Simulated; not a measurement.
# Sb_Zn in ZnO (P6_3mc), charge 0, part 2 of 2

Wanted: the geometry of Sb_Zn at charge 0 in ZnO (P6_3mc), and the states that it brings. We take a cell of 72 host atoms with 1 Zn taken out and 1 Sb put in.

Plane-wave PAW DFT, r2SCAN; relaxation and single points of a defect supercell.

So far: Starting point; Geometry, r2SCAN.

**3. Single point on the relaxed structure**

Level of this step: plane-wave PAW DFT, r2SCAN; single point of a neutral defect supercell on the structure relaxed with r2SCAN; PAW set soft_1.

Defect states can disperse in a cell of this size, so the energy is taken again at a 2×2×2 shifted mesh, on the relaxed structure. This run also reports how far each state near the gap is spread, and the spin density at the nuclei.

The sampling is now a 2×2×2 shifted mesh.

File q0_M1.point/input.yaml:

```yaml
crystal:
  checkpoint: "../q0_M1.relax.run"
  host: checkpoint
basis:
  ecutwfc: 500
  xc_grid: 2
hamiltonian:
  xc: r2scan
  pseudopotentials: { kind: paw, paw: { folder: soft_1 } }
kpoints:
  mp_grid: { grid: [2, 2, 2], shift: [0.5, 0.5, 0.5] }
magnetization:
  spin_polarized: true
  initial_magnetization: 1
  spin_locking: { lock_magnetization: hard }
scf:
  occupations: { method: fermi_dirac, width: 0.01 }
  max_iter: 100
output:
  forces: true
  eigenvalues: true
  charged_corrections:
    epsilon: [5.3, 5.3, 5.34]
    static_epsilon: [10.07, 10.07, 10.93]
    defect_position: [0.444444, 0.555556, 0.500209]
  eigenstates: { localisation: true }
  populations: true
  efg: {}
  band_densities: [{ bands: [v1, v1] }, { bands: [c1, c1] }]
  write_density: true
  write_potential: true
  volumetric_format: npy
  elf: true
checkpoint:
  read: "../q0_M1.relax.run"
  write: "../q0_M1.point.run"
  compress: false
  write_wavefunctions: false
  write_every: 100000
```

The run is started by

```console
$ dft run input.yaml --threads 4 --pin off --max-ram 15073MiB --backend cpu --events-out ev --progress --plain --runs-dir out
```

Numbers of over 12 decimals in the logs are rounded to 6 here.

The log of the run:

```text
[...]
crystal.checkpoint: the structure is that of <dir>, a `relax` run, at its step 16: its result, under r2scan at a charge of 0 e; 72 atoms read, 0 with a starting moment; crystal.structure_sha256 for this input is
Sb: output.efg is read without spin–orbit coupling, which moves field gradients at and beside such atoms by some per cent and up to a factor of two; PAW files take it under magnetization.noncollinear and magnetization.spin_orbit
[...]
Crystal: 72 atoms, lattice volume = 850.248 Å³
Basis set: ecut = 500 eV, 21561 PW (Γ), exchange–correlation on 144×144×160 points (8 copies of the dense FFT grid, shifted against one another)
Bands: 398, of which v1, the nominal top of the filled ones, is band 326 counted from 1 (325 counted from 0)
Symmetry: 1 space group operations
[...]
k-points: 4 of 8 (time reversal used)
[...]
Stability of the state it starts from, as read at its close in the collinear treatment: not read, because the mixer in use, unlike msr1, does not test its closes by its own steps (another_mixer); its run was given moments
Starting moments: Σ|m| = 1 μB on 72 of 72 sites; this step starts from the density that it was given
[...]
SCF iter  12: F=-143387.627828 eV  HF=-143387.627828 eV  |F-HF|=2.53e-9  |Δ(HF+E_count)|=   9.43e-9  Δρ=7.45e-7 (↑7.45e-7 ↓7.24e-7)  dr2=1.26e-8  dr2_τ=8.58e-11  dr2_m=1.28e-10  M=1.000 μB ∫|m|=1.034 μB  ethr=4.58e-12  ⟨swp⟩=7.0  Hψ=18517  notcnv=0
SCF 1 converged in 12 iterations: F = -143387.627828 eV  dr2 = 1.26e-8
[...]
this state was not tested for a lower state beside it, because the mixer in use, unlike msr1, does not test its closes by its own steps (another_mixer; see scf.mixing.algorithm and scf.lower_state_search)
SCF converged after 12 iterations
Magnetization: 1.0000 μB (326.0000 up, 325.0000 down)
Absolute magnetization: 1.0466 μB (∫|ρ↑−ρ↓|, with the PAW one-centre terms)
[...]
Per-site moments (μB) at R_I (Å): [(0.0018347, 0.807709), (0.00151729, 0.802547), (0.00953892, 0.806537), [... 69 left out ...]
Free energy (F): -143387.627828 eV
[...]
Internal energy: -143387.627828 eV  (E = F + TS)
E sigma→0 (E₀):  -143387.627828 eV
Fermi energy:    9.571462 (↑ 10.052746, ↓ 8.474228) eV
[...]
--- Forces (eV/Å), atoms counted from 1 ---
  atom   1  Zn     0.01579520    -0.00611927    -0.02564915
  atom   2  Zn     0.02390729     0.00600539    -0.00585903
  [... 3 atoms left out ...]
  atom   6  Zn    -0.00413678    -0.06280527     0.00064445
  [... 4 atoms left out ...]
  atom  11  O      0.13175021    -0.03522172     0.09789471
  [... 2 atoms left out ...]
  atom  14  Zn    -0.03064842     0.04134425     0.02480848
  [... 20 atoms left out ...]
  atom  35  O     -0.10786538     0.03959232     0.07067946
  [... 2 atoms left out ...]
  atom  38  Sb    -0.10261015     0.04949254    -0.16913997
  [... 1 atom left out ...]
  atom  40  O      0.01909281     0.01602830    -0.04242223
  [... 2 atoms left out ...]
  atom  43  O      0.07240304    -0.07341366     0.12178525
  [... 2 atoms left out ...]
  atom  46  Zn    -0.02820054     0.01041914     0.00079610
  [... 15 atoms left out ...]
  atom  62  Zn     0.05348048    -0.01236905     0.01116473
  [... 7 atoms left out ...]
  atom  70  Zn     0.02985888     0.02271757    -0.02747744
  [... 2 atoms left out ...]
  max |Σ_I F_I| component: 1.69e-2 eV/Å
--- PAW observables at the nuclei: V_zz in 10²¹ V/m², potentials from the cell's mean, atoms counted from 1 ---
  [... 10 lines on atoms farther from the defect left out ...]
  atom   6  Zn V_zz =    +3.695588   η = 0.1788   by run symmetry: allowed
            electrostatic potential = -3945.714477 V   contact ρ = 169866.533457 e/Å³   contact ρ_s (e/Å³): all electrons +1.102920, valence +1.108027
  [... 8 lines on atoms farther from the defect left out ...]
  atom  11  O  V_zz =    +3.810127   η = 0.1854   by run symmetry: allowed
[...]
atom  14  Zn V_zz =    +3.665912   η = 0.2750   by run symmetry: allowed
[...]
atom  35  O  V_zz =    +3.225699   η = 0.1071   by run symmetry: allowed
[...]
atom  38  Sb V_zz =   -12.518868   η = 0.1878   by run symmetry: allowed
[...]
atom  40  O  V_zz =    -5.858218   η = 0.0756   by run symmetry: allowed
[...]
atom  43  O  V_zz =    +3.773005   η = 0.1751   by run symmetry: allowed
[...]
atom  46  Zn V_zz =    +3.783234   η = 0.2497   by run symmetry: allowed
[...]
atom  62  Zn V_zz =    +3.850509   η = 0.2936   by run symmetry: allowed
[...]
atom  70  Zn V_zz =    +3.855577   η = 0.1683   by run symmetry: allowed
[...]
--- Band table (eV; the first three rows and the last of 8) ---
[...]
[... further k-points left out ...]
--- Löwdin populations: 72 sites ---
  site symbol       q [e]    m [muB]
     0     Zn     10.5283     0.0154
     1     Zn     10.5280     0.0132
  [... 3 atoms left out ...]
     5     Zn     10.5461     0.0233
  [... 4 atoms left out ...]
    10      O      7.1055     0.0173
  [... 2 atoms left out ...]
    13     Zn     10.5367     0.0160
  [... 20 atoms left out ...]
    34      O      7.1073     0.0185
  [... 2 atoms left out ...]
    37     Sb     13.7090     0.0748
  [... 1 atom left out ...]
    39      O      7.2499     0.0274
  [... 2 atoms left out ...]
    42      O      7.1043     0.0174
  [... 2 atoms left out ...]
    45     Zn     10.5366     0.0159
  [... 15 atoms left out ...]
    61     Zn     10.5356     0.0150
  [... 7 atoms left out ...]
    69     Zn     10.5454     0.0231
  [... 2 atoms left out ...]
  spilling = 0.009076 (of n_electrons = 651.000000)
--- Band densities, each state counted as filled ---
  window                                       electrons  max residual (eV)  cut levels
  bands: [v1, v1]                    1.000000 + 1.000000             2.3e-4           0
  bands: [c1, c1]                    1.000000 + 1.000000             2.4e-4           0
```

It took 8.2 min on 4 threads of Arm Neoverse V2, shared host; peak memory 8.3 GiB.

The column dr2 measures how far the density is from self-consistency, as an energy; F and HF (Harris–Foulkes) agree once it is small.

Under r2SCAN at a 2×2×2 shifted mesh the largest force component on this structure is 0.17 eV/Å, so it isn't at rest in these settings.

States next to the filling edge at the first k-point, on the run's own zero (eigenstates.tsv). The participation number counts the atoms that a state is spread over, of 72; bands count from 0.

| spin | band | energy (eV) | occupation | participation | largest share on | share |
| --- | --- | --- | --- | --- | --- | --- |
| down | 319 | 6.762 | 1.00 | 48.5 | O31 | 0.04 |
| down | 320 | 6.827 | 1.00 | 49.6 | O39 | 0.05 |
| down | 321 | 6.838 | 1.00 | 44.1 | O47 | 0.05 |
| down | 322 | 6.914 | 1.00 | 54.9 | O15 | 0.04 |
| down | 323 | 7.054 | 1.00 | 42.6 | O39 | 0.05 |
| down | 324 | 7.548 | 1.00 | 7.2 | O40 | 0.31 |
| down | 325 | 9.802 | 0.00 | 58.6 | Sb38 | 0.05 |
| down | 326 | 10.403 | 0.00 | 33.5 | Sb38 | 0.11 |
| down | 327 | 10.605 | 0.00 | 32.7 | Sb38 | 0.12 |
| down | 328 | 11.092 | 0.00 | 54.7 | Sb38 | 0.06 |
| down | 329 | 11.190 | 0.00 | 28.2 | Sb38 | 0.15 |
| up | 320 | 6.811 | 1.00 | 49.5 | O39 | 0.05 |
| up | 321 | 6.821 | 1.00 | 43.8 | O47 | 0.05 |
| up | 322 | 6.897 | 1.00 | 55.0 | O15 | 0.04 |
| up | 323 | 7.039 | 1.00 | 42.5 | O39 | 0.05 |
| up | 324 | 7.487 | 1.00 | 7.4 | O40 | 0.31 |
| up | 325 | 9.743 | 1.00 | 55.9 | Sb38 | 0.06 |
| up | 326 | 10.362 | 0.00 | 33.3 | Sb38 | 0.11 |
| up | 327 | 10.541 | 0.00 | 30.2 | Sb38 | 0.13 |
| up | 328 | 11.049 | 0.00 | 52.6 | Sb38 | 0.06 |
| up | 329 | 11.142 | 0.00 | 31.0 | Sb38 | 0.14 |
| up | 330 | 11.207 | 0.00 | 25.5 | Sb38 | 0.15 |

Valence electrons by atom (Löwdin), nearest atoms first, with the excess over far atoms of the same element, which can also hold differences between inequivalent host sites (the log counts sites from 0):

| atom | distance from the centre (Å) | electrons | excess |
| --- | --- | --- | --- |
| Sb38 | 0.17 | 13.709 | - |
| O43 | 1.95 | 7.104 | -0.216 |
| O11 | 1.96 | 7.106 | -0.215 |
| O35 | 2.02 | 7.107 | -0.213 |
| O40 | 2.71 | 7.250 | -0.070 |
| Zn70 | 3.25 | 10.545 | 0.015 |
| Zn6 | 3.26 | 10.546 | 0.015 |
| Zn46 | 3.26 | 10.537 | 0.006 |

The atoms' spheres hold 0.43 of the 1 μB, none over 0.03 μB.

Contact couplings A = (2/3) μ0 ge μB gN μN ρs / (2S h), for each element's most abundant magnetic isotope:

| atom | isotope | distance from the centre (Å) | contact spin density (e/Å³) | A (MHz) |
| --- | --- | --- | --- | --- |
| Sb38 | 121Sb | 0.17 | 2.11 | 335.8 |
| O51 | 17O | 4.98 | 0.616 | -55.4 |
| O72 | 17O | 3.76 | 0.576 | -51.7 |
| O8 | 17O | 3.76 | 0.571 | -51.3 |
| O3 | 17O | 3.77 | 0.537 | -48.3 |
| O67 | 17O | 3.77 | 0.535 | -48.1 |
| O24 | 17O | 5.94 | 0.522 | -46.9 |
| Zn6 | 67Zn | 3.26 | 1.10 | 45.8 |
| Zn70 | 67Zn | 3.25 | 1.10 | 45.6 |
| O56 | 17O | 5.94 | 0.497 | -44.6 |

Spin density in the ac plane at fractional y = 0.556, through the centre, with atoms of Zn and O and Sb within 0.45 Å of it.

Ten even steps from '_' (-0.16 × 1e-2 e/Å³) to '@' (4.58 × 1e-2 e/Å³), each cell a mean:
```
______________________________________________________
______________________________________________________
______________________________________________________
________________________..____________________________
____________________..++**::__________________________
____________________..##@@--__________________________
____::::______________--==..____________..::..________
____----________________________________..++::________
____....__________________________________..__________
____________________............______________________
__________________......__......______________________
______________________________________________________
______________________________________________________
______________________________________________________
______________________________________________________
______________________________________________________
______________________________________________________
______________________________________________________
____::::______________....______________..::..________
____::::______________----..____________..--..________
______________________....____________________________
______________________________________________________
______________________________________________________
______________________________________________________
```
Columns run along a (9.7 Å), rows up along c (10.4 Å). Atoms in or near the plane, at fractional coordinates: Zn at (0.11, 0.00), O at (0.11, 0.19), Zn at (0.11, 0.50), O at (0.11, 0.69), Zn at (0.44, 0.98), O at (0.44, 0.18), Sb at (0.45, 0.52), O at (0.44, 0.76), Zn at (0.78, 0.00), O at (0.78, 0.19), Zn at (0.78, 0.50), O at (0.77, 0.69).

Electrostatic potential energy in the ac plane at fractional y = 0.556, through the centre, with atoms of Zn and O and Sb within 0.45 Å of it. With pseudopotentials it is smooth inside the atoms' cores, unlike the true potential.

Values in eV, 13 rows by 16 columns, each cell a mean:
```
 -1 -30 -24   5  11   5 -30 -41 -11  10  10  -7 -33 -19   8  10
 11   9   9  11  11  11   7   4   9  11  11  10   9  10  11  11
 10  11  11   8   6   9  -8 -19   4   7   6  10  11  11   8   6
  7 -19 -17   7   6   9  -8 -19   5   7   7  -1 -24  -5   6   3
  9 -15 -12  10  11  10   7   5   8  10  11   2 -19  -2  11  10
  4 -17 -13   7  10   2 -21 -28 -15   6   9  -1 -20  -9   9  11
 -8 -46 -41  -1   9  -2 -29 -33 -23   4   8 -19 -47 -34   5  10
  7  -7  -4   9  10   8  -2  -8   1   9  10   4  -8   0  10  11
 11  11  11  11  10  10  10  10  10  10  11  11  11  11  10  10
  8  -1   1   8   3   7   7   3   9   5   6   8  -3   4   6   3
  5 -29 -23   8   6   8 -17 -32  -1   7   7  -3 -32 -14   9   8
  9  -2   1  10  11  11   4  -2   9  11  11   8  -4   4  11  11
 -7 -42 -35   2  11   7 -22 -33  -6  11  10 -15 -43 -29   6  10
```
Columns run along a (9.7 Å; values clipped at the 3rd and 97th percentile), rows up along c (10.4 Å). Atoms in or near the plane, at fractional coordinates: Zn at (0.11, 0.00), O at (0.11, 0.19), Zn at (0.11, 0.50), O at (0.11, 0.69), Zn at (0.44, 0.98), O at (0.44, 0.18), Sb at (0.45, 0.52), O at (0.44, 0.76), Zn at (0.78, 0.00), O at (0.78, 0.19), Zn at (0.78, 0.50), O at (0.77, 0.69).

ELF of down spins in the ac plane at fractional y = 0.556, through the centre, with atoms of Zn and O and Sb within 0.45 Å of it. It is the smooth field of the valence electrons, not physical close to the nuclei.

Values, 13 rows by 16 columns, each cell a mean:
```
0.15 0.07 0.09 0.23 0.49 0.20 0.06 0.03 0.11 0.38 0.40 0.12 0.07 0.09 0.32 0.51
0.13 0.08 0.08 0.13 0.20 0.11 0.20 0.25 0.13 0.16 0.19 0.09 0.08 0.08 0.24 0.33
0.12 0.30 0.29 0.13 0.13 0.27 0.72 0.70 0.55 0.14 0.12 0.19 0.33 0.21 0.11 0.13
0.45 0.70 0.71 0.41 0.11 0.29 0.72 0.69 0.56 0.13 0.17 0.66 0.65 0.71 0.20 0.12
0.47 0.69 0.71 0.45 0.08 0.16 0.31 0.34 0.27 0.11 0.18 0.65 0.67 0.67 0.22 0.08
0.12 0.13 0.15 0.12 0.09 0.37 0.36 0.23 0.44 0.29 0.09 0.15 0.14 0.14 0.09 0.07
0.12 0.01 0.03 0.15 0.35 0.30 0.18 0.10 0.24 0.31 0.23 0.09 0.01 0.05 0.21 0.35
0.17 0.11 0.11 0.26 0.59 0.42 0.20 0.21 0.24 0.50 0.45 0.12 0.11 0.11 0.33 0.48
0.08 0.09 0.08 0.09 0.19 0.14 0.07 0.07 0.08 0.17 0.15 0.07 0.09 0.08 0.11 0.14
0.31 0.67 0.64 0.24 0.14 0.16 0.52 0.62 0.34 0.13 0.13 0.44 0.68 0.57 0.16 0.14
0.58 0.65 0.70 0.43 0.11 0.33 0.73 0.60 0.65 0.15 0.16 0.69 0.59 0.75 0.29 0.10
0.25 0.43 0.41 0.19 0.05 0.18 0.50 0.56 0.37 0.08 0.08 0.31 0.45 0.39 0.14 0.05
0.11 0.03 0.05 0.13 0.22 0.12 0.08 0.05 0.10 0.17 0.17 0.10 0.02 0.07 0.13 0.16
```
Columns run along a (9.7 Å), rows up along c (10.4 Å). Atoms in or near the plane, at fractional coordinates: Zn at (0.11, 0.00), O at (0.11, 0.19), Zn at (0.11, 0.50), O at (0.11, 0.69), Zn at (0.44, 0.98), O at (0.44, 0.18), Sb at (0.45, 0.52), O at (0.44, 0.76), Zn at (0.78, 0.00), O at (0.78, 0.19), Zn at (0.78, 0.50), O at (0.77, 0.69).

**4. Outcome**

```json
{
  "charge": "0",
  "total moment": "1.00 μB, locked in the input",
  "energy gained in the first finished relaxation of this state as set up": "1.87 eV, from the randomly displaced start",
  "largest displacement from the ideal sites": "0.73 Å",
  "neighbours of Sb38": "O 2.04, O 2.04, O 2.05, O 2.56, Zn 3.20, Zn 3.23, Zn 3.24, Zn 3.26, Zn 3.26, Zn 3.26, Zn 3.27 Å",
  "move of Sb38 off its site": "0.16 Å",
  "states at the filling edge": "highest filled above lowest empty"
}
```

In words: At charge 0 the cell relaxes by 1.87 eV from its start (a figure that depends in part on that start) in its first finished relaxation; after the last one (r2SCAN) atoms stand up to 0.73 Å from the ideal sites. The energy fell by 1.874 eV from the randomly displaced start; against the sites as typed, O40 ends farthest off, by 0.73 Å, once the mean shift is taken out. Under r2SCAN at a 2×2×2 shifted mesh, the highest filled level lies above the lowest empty one, over k-points or spin channels, under a smearing of 0.01 eV. Under r2SCAN the spin or a carrier reads as spread out; as far as it is, those hyperfine couplings shrink as the cell grows and aren't those of a centre alone. What this leaves open: r2SCAN makes the gap too small and tends to spread out bound carriers; spin–orbit coupling, which can matter with heavy atoms, is left out; force components of up to 0.17 eV/Å remain in a run at the final settings.

[Logs are printed without paths, hosts, clocks, repeated set-up lines and the standing remarks that a program may print on its own settings, such as how far it seeks lower states.]

[Hosts, paths, dates, database ids (printed as entryN), source tags and the programs' standing remarks are cut or masked in the printed files.]

[A defect's name tells the site on which it was built; relaxed atoms can leave that site.]

[For some hosts the program warned that the k-mesh of the response run may be too coarse for force constants and the static dielectric constant; such warnings are not shown here.]
